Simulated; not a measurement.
# Formation energy and levels of the complex B_C-B_C in C (Fd-3m)

Charge states of B_C-B_C in C (Fd-3m), set against the band edges. Model: a cell of 64 host atoms with 2 B put on sites of the host.

Main program and level: unnamed code; place-levels on r2SCAN runs: charge-transition levels and formation energies with image-charge correction and potential alignment at the atomic sites.

The experiments to compare with:

“Enhanced Electron Emission Performance and Air‐Surface Stability in ScO‐Terminated Diamond for Thermionic Energy Converters” (2024, pmc:11600692) quotes from earlier work for C, diamond (bulk crystal): band gap (experimental band gap used as input) 5.47 eV [Literature experimental gap used as input, no source or temperature given; indirect gap …].

**1. Starting point**

The cell holds 64 atoms: 62 C and 2 B. Its edges and angles: a = 7.121 Å, b = 7.121 Å, c = 7.121 Å, α = 90.0°, β = 90.0°, γ = 90.0°. It derives from C (space group Fd-3m). Nearest the centre at fractional (0.438, 0.438, 0.562): B57 at 0.77 Å, B16 at 0.77 Å, C61 at 1.94 Å, C23 at 1.94 Å, C38 at 1.94 Å, C42 at 1.94 Å, C27 at 1.94 Å, C12 at 1.94 Å.

Coordinates:

```xyz
64
Lattice="7.1205 0.0000 0.0000 0.0000 7.1205 0.0000 0.0000 0.0000 7.1205" Properties=species:S:1:pos:R:3 pbc="T T T"
C     0.0000    0.0000    0.0000
C     0.0000    1.7801    1.7801
C     1.7801    0.0000    1.7801
C     1.7801    1.7801    0.0000
C     0.8901    0.8901    0.8901
C     0.8901    2.6702    2.6702
C     2.6702    0.8901    2.6702
C     2.6702    2.6702    0.8901
C     0.0000    0.0000    3.5603
C     0.0000    1.7801    5.3404
C     1.7801    0.0000    5.3404
C     1.7801    1.7801    3.5603
C     0.8901    0.8901    4.4503
C     0.8901    2.6702    6.2305
C     2.6702    0.8901    6.2305
B     2.6702    2.6702    4.4503
C     0.0000    3.5603    0.0000
C     0.0000    5.3404    1.7801
C     1.7801    3.5603    1.7801
C     1.7801    5.3404    0.0000
C     0.8901    4.4503    0.8901
C     0.8901    6.2305    2.6702
C     2.6702    4.4503    2.6702
C     2.6702    6.2305    0.8901
C     0.0000    3.5603    3.5603
C     0.0000    5.3404    5.3404
C     1.7801    3.5603    5.3404
C     1.7801    5.3404    3.5603
C     0.8901    4.4503    4.4503
C     0.8901    6.2305    6.2305
C     2.6702    4.4503    6.2305
C     2.6702    6.2305    4.4503
C     3.5603    0.0000    0.0000
C     3.5603    1.7801    1.7801
C     5.3404    0.0000    1.7801
C     5.3404    1.7801    0.0000
C     4.4503    0.8901    0.8901
C     4.4503    2.6702    2.6702
C     6.2305    0.8901    2.6702
C     6.2305    2.6702    0.8901
C     3.5603    0.0000    3.5603
C     3.5603    1.7801    5.3404
C     5.3404    0.0000    5.3404
C     5.3404    1.7801    3.5603
C     4.4503    0.8901    4.4503
C     4.4503    2.6702    6.2305
C     6.2305    0.8901    6.2305
C     6.2305    2.6702    4.4503
C     3.5603    3.5603    0.0000
C     3.5603    5.3404    1.7801
C     5.3404    3.5603    1.7801
C     5.3404    5.3404    0.0000
C     4.4503    4.4503    0.8901
C     4.4503    6.2305    2.6702
C     6.2305    4.4503    2.6702
C     6.2305    6.2305    0.8901
B     3.5603    3.5603    3.5603
C     3.5603    5.3404    5.3404
C     5.3404    3.5603    5.3404
C     5.3404    5.3404    3.5603
C     4.4503    4.4503    4.4503
C     4.4503    6.2305    6.2305
C     6.2305    4.4503    6.2305
C     6.2305    6.2305    4.4503
```

Screening for the image-charge correction: ε∞ = 5.87, ε0 = 5.87, from a response run on this crystal (DFPT, PBEsol) at that run's own cell.

The cell's shortest repeat is 7.1 Å.

**2. The runs of each charge state**

Levels follow from differences of total energies between charge states, each relaxed by itself.

Random displacements of about 0.05 Å break the site symmetry at the start, so that the relaxation can reach a distorted minimum if there is one. Forces are taken at the zone centre alone. The cell holds 1 electron more than the neutral one, with a uniform background that keeps it neutral on the whole. The electron count is odd, so at least one spin is unpaired; this run locks the moment at 1 μB.

The sampling was tested on the host first: at the k-points planned (1x1x1 Gamma-centred) its energy lies 0.098 eV an atom from the dense-mesh value, so the final energies take a denser sampling.

One of the inputs; charge, spin and start change from state to state.

Contents of qm1_M1.relax_smeared/input.yaml:

```yaml
crystal:
  lattice:
    - [3.5602589, 0.0, 0.0]
    - [0.0, 3.5602589, 0.0]
    - [0.0, 0.0, 3.5602589]
  atoms:
    - { symbol: C, position: [0.0, 0.0, 0.0] }
    - { symbol: C, position: [0.0, 0.5, 0.5] }
    - { symbol: C, position: [0.5, 0.0, 0.5] }
    - { symbol: C, position: [0.5, 0.5, 0.0] }
    - { symbol: C, position: [0.25, 0.25, 0.25] }
    - { symbol: C, position: [0.25, 0.75, 0.75] }
    - { symbol: C, position: [0.75, 0.25, 0.75] }
    - { symbol: C, position: [0.75, 0.75, 0.25] }
  supercell: [2, 2, 2]
  defects:
    - { substitution: { at: 56, symbol: B } }
    - { substitution: { at: 15, symbol: B } }
total_charge: -1
basis:
  ecutwfc: 500
  xc_grid: 2
hamiltonian:
  xc: r2scan
kpoints:
  mp_grid: { grid: [1, 1, 1] }
magnetization:
  spin_polarized: true
  initial_magnetization: 1
  spin_locking: { lock_magnetization: hard }
scf:
  occupations: { method: fermi_dirac, width: 0.01 }
  max_iter: 60
output:
  forces: true
  charged_corrections:
    epsilon: 5.87
    static_epsilon: 5.87
    defect_position: [0.4375, 0.4375, 0.5625]
relax:
  f_tol: 0.01
  max_steps: 80
  random_displacement: { amplitude: 0.05, seed: 1519 }
checkpoint:
  write: "../qm1_M1.relax_smeared.run"
  compress: false
  write_wavefunctions: true
  write_every: 100000
```

On the command line:

```bash
$ dft run input.yaml --threads 4 --pin off --max-ram 8478MiB --backend cpu --events-out ev --progress --plain --runs-dir out
```

The relaxed structure is kept and the sampling changed to a 2×2×2 shifted mesh.

The run of this state that the levels use, under r2SCAN:

Contents of qm1_M1.point/input.yaml:

```yaml
crystal:
  checkpoint: "../qm1_M1.relax_smeared.run"
  host: checkpoint
total_charge: -1
basis:
  ecutwfc: 500
  xc_grid: 2
hamiltonian:
  xc: r2scan
kpoints:
  mp_grid: { grid: [2, 2, 2], shift: [0.5, 0.5, 0.5] }
magnetization:
  spin_polarized: true
  initial_magnetization: 1
  spin_locking: { lock_magnetization: hard }
scf:
  occupations: { method: fermi_dirac, width: 0.01 }
  max_iter: 60
output:
  forces: true
  eigenvalues: true
  charged_corrections:
    epsilon: 5.87
    static_epsilon: 5.87
    defect_position: [0.4375, 0.4375, 0.5625]
  eigenstates: { localisation: true }
  populations: true
  efg: {}
  band_densities: [{ bands: [v1, v1] }, { bands: [c1, c1] }]
  write_density: true
  write_potential: true
  volumetric_format: npy
checkpoint:
  read: "../qm1_M1.relax_smeared.run"
  write: "../qm1_M1.point.run"
  compress: false
  write_wavefunctions: false
  write_every: 100000
```

Relaxations under r2SCAN at the zone centre alone; times on 4 threads of Arm Neoverse V2, shared host:

```csv
charge,moment (μB),occupations,outcome,steps,largest displacement against the far atoms (Å),time
0,0,fermi-dirac,converged,8,0.17,56 s
−1,1,fermi-dirac,converged,6,0.10,89 s
```

Single points under r2SCAN at a 2×2×2 shifted mesh; times on 4 threads of Arm Neoverse V2, shared host:

```csv
charge,moment (μB),occupations,outcome,time
0,0,fermi-dirac,converged,18 s
−1,1,fermi-dirac,converged,1.7 min
```

Distances (Å) from the ideal centre to the nearest atoms after relaxation with r2SCAN:

```
charge  moment (μB)      1.      2.      3.      4.      5.      6.
    −1            1  B 0.87  B 0.87  C 1.97  C 1.97  C 1.97  C 1.98
     0            0  B 0.94  B 0.94  C 1.96  C 1.96  C 1.96  C 1.96
```

**3. place-levels, r2SCAN**

A charged cell interacts with its images and the background, and its potential has another zero than the host's. place-levels removes the first by a point-charge model, screened by the static dielectric constant since the ions have relaxed around the charge, and the second by comparing potentials at atoms far from the defect.

The host is a run of the defect-free crystal in the same cutoffs, grids and k-points, so that basis and sampling errors cancel in part in the differences. The host is run in a cell of 8 atoms on a matching mesh. Its band edges are searched through the zone by a band path, so the gap is smaller than, or equal to, that on the mesh. Chemical potentials are energies per atom of C (diamond) and B (alpha-rhombohedral (B12)), run with the same functional and cutoff. Carbon is taken as diamond, which semilocal functionals can put about 0.1 eV an atom over graphite.

Contents of levels.point.yaml:

```yaml
host:
  run: host.point.run
states: [q0.point.run, qm1_M1.point.run]
geometry_from:
  q0.point.run: q0.relax_smeared.run
  qm1_M1.point.run: qm1_M1.relax_smeared.run
chemical_potentials:
  C:
    energy: -251.555749
    dataset: <sha256 of the dataset>
  B:
    energy: -156.553983
    dataset: "<sha256 of the dataset>"
epsilon: 5.87
static_epsilon: 5.87
vertical:
  - { from: qm1_M1.point.run, to: qm1_M1.point_neutral.run }
```

On the command line:

```bash
$ dft place-levels levels.point.yaml -- --threads 4 --pin off --max-ram 8478MiB
```

The log of the run:

```text
[... repeated set-up lines and file paths are left out, and long positions are rounded to six places ...]
(0/-1) 0.745 eV above the valence edge, 3.616 eV under the conduction edge
formation energy of charge 0: +2.273 eV with the Fermi level at the valence edge
formation energy of charge -1: +3.018 eV with the Fermi level at the valence edge
vertical -1 to 0: no energy, since no alignment is typed
  the change from vertical[0].from (qm1_M1.point.run) to vertical[0].to (qm1_M1.point_neutral.run): by its spins about the atoms it stands at 0.437 0.437 0.562, with an rms radius of about 2.5 Å (1.4 1.4 1.4 Å across the planes of the cell's vectors); [...]
  edges by r2scan, gap 4.361 eV; the host is sampled to repeats of 20.14 Å
  the defect's cells are sampled to repeats of 20.14 Å, like sampling
  charge 0: +0.000 eV for its dipole among its images, +0.000 omitted
  charge -1: -15893.1720 eV with its correction of +0.462 eV, at epsilon 5.87, aligned at sites: +0.0271 eV, mean over 32 atomic sites at or beyond 3.56 Å from the defect at [0.4375, 0.4375, 0.5625], with +0.005794 for the charge's moments and without [...]
  of states[0] (q0.point.run): its alignment with the host at atomic sites is doubtful: the mean over the far sites moves by +0.0542 eV from their farther parts to their nearer, more than 0.05 eV. [...]
  of states[1] (qm1_M1.point.run): it parts from the run at its places by a charge that spreads by about 1.4 Å along one vector (1.2 Å or more is wide), by the spins about the atoms, where the cell does not tell a trapped carrier from a band state. [...]
  of vertical[0].from (qm1_M1.point.run): stability_check_not_made; [...]
```

It took 0.34 s on 4 threads of Arm Neoverse V2, shared host.

Levels between the charges placed, in eV above the valence top:

```csv
,gap (eV),(0/−1)
r2SCAN,4.36,0.75
```

Corrections by state:

```
charge  moment (μB)  image terms and alignment (eV)  band filling (eV)  ε used  over the lowest of its charge, as the program ranks them, band filling apart (eV)
     0          0.0                           0.000                  -       -                                                                              0.000
    −1          1.0                           0.462                  -    5.87                                                                              0.000
```

The charged structures listed were also run neutral, and place-levels reads from each pair, by the potential or the spins, how wide the charge is by which they differ; that can be the carrier of either run.

```
charge  rms radius (Å)  spread where it is widest against the cell (Å)  wide from (Å)  reading
    −1             2.5                                            1.45           1.23     wide
```

The neutral runs of these pairs need not share the spin of the lowest neutral state, and very wide values only mean spread over the cell.

From the program's caveats on the states, each cut to its opening words:

- charge 0: its alignment with the host at atomic sites is doubtful: the mean over the far sites moves by +0.0542 eV from their farther parts to their nearer, more than [...]
- charge −1 (1 μB): it parts from the run at its places by a charge that spreads by about 1.4 Å along one vector (1.2 Å or more is wide), by the spins about the atoms, where the [...]
- charge −1 (1 μB): flagged: stability check not made

Chemical potentials of the elements' reference phases, run alike. Formation energy by charge state (elemental references; gap 4.36 eV):

```
charge  at valence top (eV)  at conduction bottom (eV)  correction included (eV)
     0                 2.27                       2.27                      0.00
    −1                 3.02                      -1.34                      0.46
```

```json
{"Fermi level (eV)": "0.00", "lowest formation energy (eV)": "2.27"}
{"Fermi level (eV)": "0.40", "lowest formation energy (eV)": "2.27"}
{"Fermi level (eV)": "0.79", "lowest formation energy (eV)": "2.23"}
{"Fermi level (eV)": "1.19", "lowest formation energy (eV)": "1.83"}
{"Fermi level (eV)": "1.58", "lowest formation energy (eV)": "1.43"}
{"Fermi level (eV)": "1.98", "lowest formation energy (eV)": "1.04"}
{"Fermi level (eV)": "2.38", "lowest formation energy (eV)": "0.64"}
{"Fermi level (eV)": "2.78", "lowest formation energy (eV)": "0.24"}
{"Fermi level (eV)": "3.17", "lowest formation energy (eV)": "-0.16"}
{"Fermi level (eV)": "3.57", "lowest formation energy (eV)": "-0.55"}
{"Fermi level (eV)": "3.97", "lowest formation energy (eV)": "-0.95"}
{"Fermi level (eV)": "4.36", "lowest formation energy (eV)": "-1.34"}
```

**4. Summary of results**

* gap of the host: 4.36 eV (r2SCAN)
* level (0/minus 1): 0.75 eV above the valence top
* lowest of the charges placed, just above the valence top (0.02 eV): 0
* lowest of the charges placed, just below the conduction bottom (0.02 eV): −1
* lowest formation energy at mid-gap of the charges run, elemental references: 0.84 eV

What this shows: Of the charges placed (−1 and 0), the lowest changes at 0.75 eV (0/−1) above the valence top, in a gap of 4.36 eV. Charges above 0 and below −1 were not placed, so these runs say nothing of levels that involve them. States placed: 0 at 0 μB; −1 at 1 μB. Other spin states or structures, where not listed, weren't placed. B is taken at its element; compounds, which aren't counted here, bound the chemical potentials and would shift these formation energies. The program doubts the alignment of potentials for at least one state, a sign that the cell is small. What this leaves open: the images are only 7.1 Å apart; r2SCAN makes the gap too small and tends to spread out bound carriers; force components of up to 0.57 eV/Å remain in a run at the final settings.

Computed beside measured:

| quantity | measured | r2SCAN |
| --- | --- | --- |
| band gap (least gap of the host) (eV) | 5.47 | 4.36 (-1.11 eV) |

Measured values from pmc:11600692 (2024).

Verdict: The band gap is off by -1.11 eV: a clear miss. Local and semilocal functionals usually give gaps below the measured ones. Zero-point and thermal motion shift the measured gap.

[Logs are printed without paths, hosts, clocks, repeated set-up lines and the standing remarks that a program may print on its own settings, such as how far it seeks lower states.]

[Hosts, paths, dates, database ids (printed as entryN), source tags and the programs' standing remarks are cut or masked in the printed files.]

[Where a table of states has a column of steps, it counts the stored structures, which are thinned; the runs took as many ionic steps or more.]

[A defect's name tells the site on which it was built; relaxed atoms can leave that site.]

[For some hosts the program warned that the k-mesh of the response run may be too coarse for force constants and the static dielectric constant; such warnings are not shown here.]
